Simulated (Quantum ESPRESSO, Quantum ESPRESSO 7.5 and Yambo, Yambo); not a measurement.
## Excitons of CdSe (F-43m): kernels and approximations

Wanted: excitons and ε₂ of CdSe (F-43m), with cost.

Main program and level: Quantum ESPRESSO 7.5 and Yambo 5.3.0; PBE and many-body steps on it, plane waves.

### Step 1. Starting point

Symmetry: F-43m, No. 216, cubic system. The conventional cell has a = 6.141 Å, b = 6.141 Å, c = 6.141 Å, α = 90.00°, β = 90.00°, γ = 90.00°. Nearest to Cd lie 4 Se at 2.66 Å. Se has 4 Cd at 2.66 Å nearest. Farther neighbours and most contacts between anions are not listed.

The cell and positions are those that the Materials Project relaxed with its own functionals (PBE, PBE+U or r2SCAN), kept fixed.

### Step 2. Empty states on the mesh, 4×4×4 mesh, 149 bands

This step: Quantum ESPRESSO 7.5; DFT, PBE, plane waves, norm-conserving pseudopotentials.

The sums over transitions need many empty states on a uniform mesh; this step solves for them.

File pw.in:

```
&control
  calculation = 'nscf'
  prefix = 'x'
  outdir = 'o'
  pseudo_dir = 'pseudo'
/
&system
  ibrav = 0
  nat = 2
  ntyp = 2
  ecutwfc = 94.0
  nbnd = 149
  force_symmorphic = .true.
/
&electrons
  conv_thr = 1e-9
  electron_maxstep = 80
  diago_full_acc = .true.
  diago_thr_init = 5e-6
/
ATOMIC_SPECIES
  Cd 112.41 Cd.upf
  Se 78.971 Se.upf
CELL_PARAMETERS angstrom
  -0.0000000000 3.0702711986 3.0702711986
  3.0702711986 -0.0000000000 3.0702711986
  3.0702711986 3.0702711986 -0.0000000000
ATOMIC_POSITIONS crystal
  Cd 0.0000000000 0.0000000000 0.0000000000
  Se 0.7500000000 0.7500000000 0.7500000000
K_POINTS automatic
  4 4 4 0 0 0
```

Run with:

```
$ OMP_NUM_THREADS=1 mpirun -n 4 pw.x -nk 4 -in pw.in > pw.out
```

Output:

```text
Program PWSCF v.7.5 starts

     This program is part of the open-source Quantum ESPRESSO suite
     for quantum simulation of materials; please cite
         "P. Giannozzi et al., J. Phys.:Condens. Matter 21 395502 (2009);
         "P. Giannozzi et al., J. Phys.:Condens. Matter 29 465901 (2017);
         "P. Giannozzi et al., J. Chem. Phys. 152 154105 (2020);
     in publications or presentations arising from this work. More details at

     Atomic positions and unit cell read from directory:
     o/x.save/

     Message from routine setup:
[...]
58.8809  58.8809  59.6407  59.6978  60.5345  60.5345  62.3366  62.7241
     [... 7 further rows ...]
    93.5065  94.6538  94.6538  96.1765  97.1605  97.2755  97.2755  98.5394
    98.5394  98.5750  99.3655  99.3655 101.5654

          k = 0.3536 0.0000 0.0000 (  6030 PWs)   bands (ev):

     [... further k-points ...]

     highest occupied, lowest unoccupied level (ev):     7.3616    7.9091

     XML data file, pseudopotentials, collected wavefunctions

=------------------------------------------------------------------------------=
   JOB DONE.
=------------------------------------------------------------------------------=
```

Run time: 23 s. Hardware: 4 MPI ranks of Arm Neoverse V1, shared host; peak memory 0.52 GiB.

This step gave:

* gap: 0.5475 eV
* k of the valence top: 0, 0, 0
* k of the conduction bottom: 0, 0, 0
* least direct gap: 0.5475 eV
* k points computed: 8
* lowest point of the top converged band, above the valence top: 91.2936 eV

On this mesh the gap is 0.547 eV.

The density comes from a self-consistent run that is not shown.

### Step 3. Conversion and set-up

This step: Yambo 5.3.0; conversion and set-up on PBE, plane waves, norm-conserving pseudopotentials.

The states are converted to the many-body program's format and the q mesh is built.

Run with:

```
$ (cd o/x.save; p2y > p2y.log; mv SAVE ../..); yambo > setup.log
```

Output:

```text
 Yambo, version 5.3.0

 [02] CORE Variables Setup
 =========================

  [02.01] Unit cells
  ==================

  Cell kind             :  FCC
  Atoms in the cell     :  Cd  Se
  number of Cd atoms    :  1
  number of Se atoms    :  1

  List of atomic masses
  Mass of Cd    :  112.4100
  Mass of Se    :  78.97100

  List of atomic coordinates    : [cc]
  Cd1       :  0.000000  0.000000  0.000000  order 1
  Se1       :  8.702958  8.702958  8.702958  order 2

  Alat factors          :  5.801972  5.801972  5.801972 [a.u.]
  Direct lattice volume :  390.6221 [a.u.]
[...]
==========================================

 IBZ Q-points                                      :   8
 BZ  Q-points                                      :   64

 K/Q-points units:
 rlu = crystal or reduced units; cc = cartesian coordinates; iku = interal k-units

 Q [1]          [rlu]:  0.000000  0.000000  0.000000
 Q [2]          [rlu]: -0.74024E-17  0.64753E-17  0.25000
 Q [3]          [rlu]:  0.14805E-16 -0.12951E-16 -0.50000
[...]
Q [7]          [rlu]:  0.13563E-16 -0.50000     -0.50000
 Q [8]          [rlu]:  0.250000 -0.500000 -0.250000

  [03.01] X indexes
  =================

   [03.01.01] Sigma indexes
   ========================

 [06] Game Over & Game summary
```

### Step 4. Screening and self-energy, 4×4×4 mesh, 149 bands, screening to 129.3 eV

G0W0 replaces the xc potential by the self-energy, built once from these orbitals. Only a window of levels is corrected, while the sums run over the empty bands that the input names.

This step: G0W0 on PBE, plane waves, norm-conserving pseudopotentials.

File gw1.in:

```
HF_and_locXC
gw0
dyson
ppa
em1d
rim_cut
RandQpts= 1000000
RandGvec= 1 RL
EXXRLvcs= 94 Ry
VXCRLvcs= 376 Ry
Chimod= "HARTREE"
% BndsRnXp
 1 | 149 |
%
NGsBlkXp= 9.5 Ry
% LongDrXp
 1 | 1 | 1 |
%
% GbndRnge
 1 | 149 |
%
DysSolver= "n"
ExtendOut
PPAPntXp= 27.21138 eV
% QPkrange
 1 | 8 | 16 | 23 |
%
```

Run with:

```
$ OMP_NUM_THREADS=1 mpirun -n 4 yambo -F gw1.in -J gw1 -C gw1 > gw1.log
```

Output:

```text
 Yambo, version 5.3.0

 [02] CORE Variables Setup
 =========================

  [... cell, symmetries and grids as in the set-up ...]

  [02.05] Energies & Occupations
  ==============================

  [X] === General ===
  [X] Electronic Temperature                        :  0.000000  0.000000 [eV K]
  [X] Bosonic    Temperature                        :  0.000000  0.000000 [eV K]
  [X] Finite Temperature mode                       : no
  [X] El. density                                   :  0.62193E+24 [cm-3]
[...]
Sx RL components                                 :   6081

   QP @ state[ 1 ] K range                          :   1   8
   QP @ state[ 1 ] b range                          :  16  23
   GF energies kind                                 : Perdew, Burke & Ernzerhof(X)+Perdew, Burke & Ernzerhof(C)
   GF WF`s kind                                     : Perdew, Burke & Ernzerhof(X)+Perdew, Burke & Ernzerhof(C)
   Xs energies kind                                 : Perdew, Burke & Ernzerhof(X)+Perdew, Burke & Ernzerhof(C)
   Xs WF`s kind                                     : Perdew, Burke & Ernzerhof(X)+Perdew, Burke & Ernzerhof(C)

 [11] Game Over & Game summary
```

This step gave:

```
G0W0 gap on the mesh                         : 1.705 eV
starting gap on the mesh                     : 0.5475 eV
k of the valence top                         : 0, 0, 0
k of the conduction bottom                   : 0, 0, 0
least direct G0W0 gap on the computed points : 1.705 eV
```

The gap on the mesh goes from 0.55 eV to 1.70 eV, a correction of +1.16 eV.

The gap opens by 1.157 eV; the next steps shift the empty bands rigidly by 1.157 eV.

### Step 5. Excitons

Optical absorption needs the electron-hole interaction, solved here in a basis of vertical transitions on the mesh.

This step: Bethe-Salpeter equation on PBE with a scissors shift, plane waves, norm-conserving pseudopotentials.

File bse3.in:

```
optics
bss
bse
em1s
dipoles
rim_cut
RandQpts= 1000000
RandGvec= 1 RL
Chimod= "HARTREE"
BSKmod= "SEX"
BSEmod= "resonant"
BSSmod= "d"
BSENGexx= 30 Ry
BSENGBlk= 6 Ry
% BSEQptR
 1 | 1 |
%
% BSEBands
 16 | 23 |
%
% BEnRange
 0 | 7 | eV
%
% BDmRange
 0.1 | 0.1 | eV
%
BEnSteps= 141
% BLongDir
 1 | 0 | 0 |
%
% BndsRnXs
 1 | 79 |
%
NGsBlkXs= 6 Ry
% LongDrXs
 1 | 1 | 1 |
%
% KfnQP_E
 1.157 | 1.0 | 1.0 |
%
WRbsWF
```

Run with:

```
$ OMP_NUM_THREADS=1 mpirun -n 4 yambo -F bse3.in -J bse3 -C bse3 > bse3.log
```

Output:

```text
 Yambo, version 5.3.0

 [02] CORE Variables Setup
 =========================

  [... cell, symmetries and grids as in the set-up ...]

  [02.05] Energies & Occupations
  ==============================

  [X] === General ===
  [X] Electronic Temperature                        :  0.000000  0.000000 [eV K]
  [X] Bosonic    Temperature                        :  0.000000  0.000000 [eV K]
  [X] Finite Temperature mode                       : no
  [X] El. density                                   :  0.62193E+24 [cm-3]
  [X] Fermi Level                                   :  7.361628 [eV]

  [X] === Gaps and Widths ===
  [X] Conduction Band Min                           :  0.547474 [eV]
  [X] Valence Band Max                              :  0.000000 [eV]
  [X] Filled Bands                                  :  18
  [X] Empty Bands                                   :   19  149
  [X] Direct Gap                                    :  0.547474 [eV]
  [X] Direct Gap localized at k                     :  1
  [X] Indirect Gap                                  :  0.547474 [eV]
  [X] Indirect Gap between kpts                     :  1  1
  [X] Last valence band width                       :  2.085577 [eV]
  [X] 1st conduction band width                     :  4.363902 [eV]

 [03] Transferred momenta grid and indexing
 ==========================================

 [BZ sampling] Q-grid is User defined and/or read from the database

 IBZ Q-points                                      :   8
 BZ  Q-points                                      :   64

 K/Q-points units:
 rlu = crystal or reduced units; cc = cartesian coordinates; iku = interal k-units

 Q [1]          [rlu]:  0.000000  0.000000  0.000000
 Q [2]          [rlu]: -0.74024E-17  0.64753E-17  0.25000
 Q [3]          [rlu]:  0.14805E-16 -0.12951E-16 -0.50000
 Q [4]          [rlu]: -0.67816E-17  0.25000      0.25000
 Q [5]          [rlu]: -0.13780E-16  0.25000      0.50000
 Q [6]          [rlu]: -0.12951E-16  0.25000     -0.25000
 Q [7]          [rlu]:  0.13563E-16 -0.50000     -0.50000
 Q [8]          [rlu]:  0.250000 -0.500000 -0.250000

  [03.01] X + BSE indexes
  =======================

   [03.01.01] Sigma indexes
   ========================

 [04] Coloumb potential Random Integration (RIM)
 ===============================================

  [04.01] RIM initialization
  ==========================

  * Diagonal components only detected *

  8 x (sBL volume)        :  0.079377 [a.u.]
  sBZ random points       :  1000000
  Points outside the sBZ  :   7999624
  RL volume               :  0.635013 [a.u.]
  Integrated volume       :  0.635043 [a.u.]

  [04.02] RIM integrals
  =====================

  Gamma point sphere radius             :  0.077956 [a.u.]
  Points outside the sphere             :   799635
  [Int_sBZ(q=0) 1/q^2]*(Vol_sBZ)^(-1/3) =:  7.763403
                                 should be <:  7.795600

  Summary of Coulomb integrals for non-metallic bands |Q|[au] RIM/Bare

  Q [1] 0.100000E-4 0.995870 * Q [2] 0.234463 1.065611
  Q [4] 0.270735 1.063960 * Q [6] 0.382877 1.025542
  Q [5] 0.448963 1.019403 * Q [3] 0.468927 1.016307
  Q [7] 0.541470 1.013019 * Q [8] 0.605382 1.010006

 [WARNING] [Xs] User bands 1-79 break level degeneracy

 [WARNING] [BS] User bands 16-23 break level degeneracy

 [05] External/Internal QP corrections
 =====================================

 [QP_apply] Action to be applied: USER defined scissor

  [05.01]  QP corrections report
  ==============================

  [K+QP] === General ===
  [K+QP] Electronic Temperature                     :  0.000000  0.000000 [eV K]
  [K+QP] Bosonic    Temperature                     :  0.000000  0.000000 [eV K]
  [K+QP] Finite Temperature mode                    : no
  [K+QP] El. density                                :  0.62193E+24 [cm-3]
  [K+QP] Fermi Level                                :  0.000000 [eV]

  [K+QP] === Gaps and Widths ===
  [K+QP] Conduction Band Min                        :  1.704474 [eV]
  [K+QP] Valence Band Max                           :  0.000000 [eV]
  [K+QP] Filled Bands                               :  18
  [K+QP] Empty Bands                                :   19  149
  [K+QP] Direct Gap                                 :  1.704474 [eV]
  [K+QP] Direct Gap localized at k                  :  1
  [K+QP] Indirect Gap                               :  1.704474 [eV]
  [K+QP] Indirect Gap between kpts                  :  1  1
  [K+QP] Last valence band width                    :  2.085577 [eV]
  [K+QP] 1st conduction band width                  :  4.363902 [eV]

  [coarse-grid] Minimum Bare Gap        [ev]:  0.547474
  [coarse-grid] Minimum Gap Correction  [ev]:  1.157000

  Eqp @ K [1]
  -101.6338  -62.6943  -62.6943  -62.6943  -46.6522  -46.6522  -46.6522  -46.6486
   -46.649      -12.436      -7.8380      -7.8380      -7.8380      -7.4943      -7.4943     -0.40763E-09
  -0.76669E-10   0.0000       1.7045       7.1004       7.1004       7.1004       10.837       12.226
   12.22566  13.18214  13.18214  13.18214  15.34470  23.94153  23.94153  23.94153
   25.05704  25.05704  25.05704  25.51503  25.51503  25.51503  27.22420  27.22420
  Eqp @ K [2]
  -101.6338  -62.6944  -62.6944  -62.6944  -46.6522  -46.6522  -46.6522  -46.6486
[...]
Eqp @ K [3]
[...]
Eqp @ K [4]
[...]
Eqp @ K [5]
[...]
[... 2 further k-points ...]
  Eqp @ K [8]
[...]
-2.12313  -2.08558   6.06838   6.37708   7.57918   8.76328  11.48899  13.68037
   14.06207  14.19007  16.74623  18.06290  18.83505  19.32525  19.43636  20.50458
   20.94538  22.91256  24.68842  24.99850  25.74163  25.99831  26.24719  26.51403

 [06] Dipoles
 ============

  [06.01] Setup: observables and procedures
  =========================================

  [WARNING] [r,Vnl^pseudo] included in position and velocity dipoles.

  [WARNING] In case H contains other non local terms, these are neglected

 [07] Static Dielectric Matrix
 =============================

 [WR./bse3//ndb.em1s]------------------------------------------------------------
  Brillouin Zone Q/K grids (IBZ/BZ)                :    8   64    8   64
  RL vectors                                       :   7239 [WF]
  Coulomb cutoff potential                         : none
  Electronic Temperature                           :  0.000000 [K]
  Bosonic    Temperature                           :  0.000000 [K]
  Static diel. fun.  energies                      : Perdew, Burke & Ernzerhof(X)+Perdew, Burke & Ernzerhof(C)
  wavefunctions                                    : Perdew, Burke & Ernzerhof(X)+Perdew, Burke & Ernzerhof(C)
  Global Gauge                                     : length
  X matrix size                                    :  137
  X band range                                     :    1   79
  X e/h energy range                               : -1.000000 -1.000000 [eV]
  X Time ordering                                  : T
  X Hxc Kernel                                     : HARTREE
  X Drude frequency                                :  0.000000  0.000000
  X poles                                          :  100.0000 [o/o]
  RL vectors in the sum                            :   7239
  [r,Vnl] included                                 : yes
  Field direction                                  :  0.577350E-5  0.577350E-5  0.577350E-5
  BZ energy Double Grid                            : no
  BZ energy DbGd points                            : 0
  BZ Q point size factor                           : -1.000000
  X Optical Averaged directions                    : none

 [08] Bethe Salpeter Equation driver
 ===================================

  [08.01] Bethe Salpeter Equation @q1
  ===================================

   [08.01.01] Transition pre-analysis @q1
   ======================================

   [08.01.02] Transition Groups build-up @q1
   =========================================

   [BSK] Transition groups (total):  16
   [BSK] Size (resonant):   960
   [BSK]         (total):   960
   [BSK] N. of matrices :  1

   [08.01.03] Loading Dipoles @q1
   ==============================

   [08.01.04] Independent Particles properties @q1
   ===============================================

   ==========================================================

   [BSE] Exchange components :  1139
   [BSE] Correlation components :   137   459

    [08.01.05.01] Screened interaction header I/O
    =============================================

    [08.01.05.02] Main kernel loop
    ==============================

    [08.01.05.03] Wave-Function Phases
    ==================================

    [BSE] WF phases found       :  52.83203 [o/o]

   [08.01.06] BSE solver(s) @q1
   ============================

   [08.01.07] Diago Solver @q1
   ===========================

 [11] Game Over & Game summary
```

This step gave:

```yaml
transitions_in_the_window: 960
direct_gap_of_the_transition_levels: 1.704 eV
lowest_state: 1.658 eV
first_strong_exciton_over_a_fiftieth_of_the_strongest_listed: 1.658 eV
binding_of_the_lowest_state_below_the_direct_gap: 0.04603 eV
coulomb_term_of_one_mesh_cell: 0.05864 eV
```

The binding is 0.79 times the screened Coulomb term of one mesh cell (0.06 eV), so it is not shown settled.

The lowest state lies at 1.658 eV, 0.046 eV under the direct gap.

Lines within 3 meV are set at the lowest of them, and the highest group, which the list may cut short, is left out. Lines of the exciton spectrum (strongest = 100):

```csv
position (eV),lines merged,"strength, relative"
1.658,3,100
3.633,3,29
3.724,3,0.0
3.747,2,0.0
3.752,5,0.0
3.769,3,0.1
4.182,3,6.8
```

The ε₂ has structure finer than the step of the table below, so its rows give means over 0.25 eV, whole bins alone (the curve runs from 0 to 7 eV). Peaks (eV: height): BSE 1.650: 128, 3.650: 37.5, 6.000: 21.1; no electron-hole interaction 1.700: 118, 3.800: 29.1, 6.100: 29.5.

Field along x; broadening 0.1 eV; transition window only. Limits: finite bands, cutoff and mesh; exchange with frozen shells missing; mesh may overstate the screening; no spin-orbit coupling; exciton not shown settled in the k mesh. Table of ε₂ by photon energy; means over each step:

```csv
photon energy (eV),BSE,no electron-hole interaction
0.25,0.716,0.615
0.50,1.04,0.880
0.75,1.66,1.38
1.00,3.13,2.49
1.25,8.22,6.01
1.50,48.2,29.9
1.75,74.1,78.7
2.00,12.0,14.6
2.25,4.06,4.28
2.50,2.23,2.17
2.75,1.69,1.49
3.00,1.83,1.36
3.25,3.42,1.79
3.50,17.7,4.71
3.75,19.8,20.9
4.00,6.08,9.70
4.25,6.97,10.8
4.50,2.00,2.92
4.75,1.45,1.47
5.00,2.52,1.62
5.25,8.86,4.59
5.50,10.5,10.6
5.75,7.18,7.02
6.00,16.0,17.0
6.25,6.28,15.7
6.50,3.79,7.25
6.75,2.58,4.27
```

The program warns that the window of bands cuts a degenerate level, which breaks the symmetry of states and spectrum.

[end of part 1 of 3]

[Paths, hosts, dates, memory and timing lines, banners, echoed tables and standing remarks are left out of the program output.]

[Logs are printed without paths, hosts, clocks, repeated set-up lines and the standing remarks that a program may print on its own settings, such as how far it seeks lower states.]

[Runs of the session that timed out or met a known fault of the program may be left out.]

[Hosts, paths, dates, database ids (printed as entryN), source tags and the programs' standing remarks are cut or masked in the printed files.]
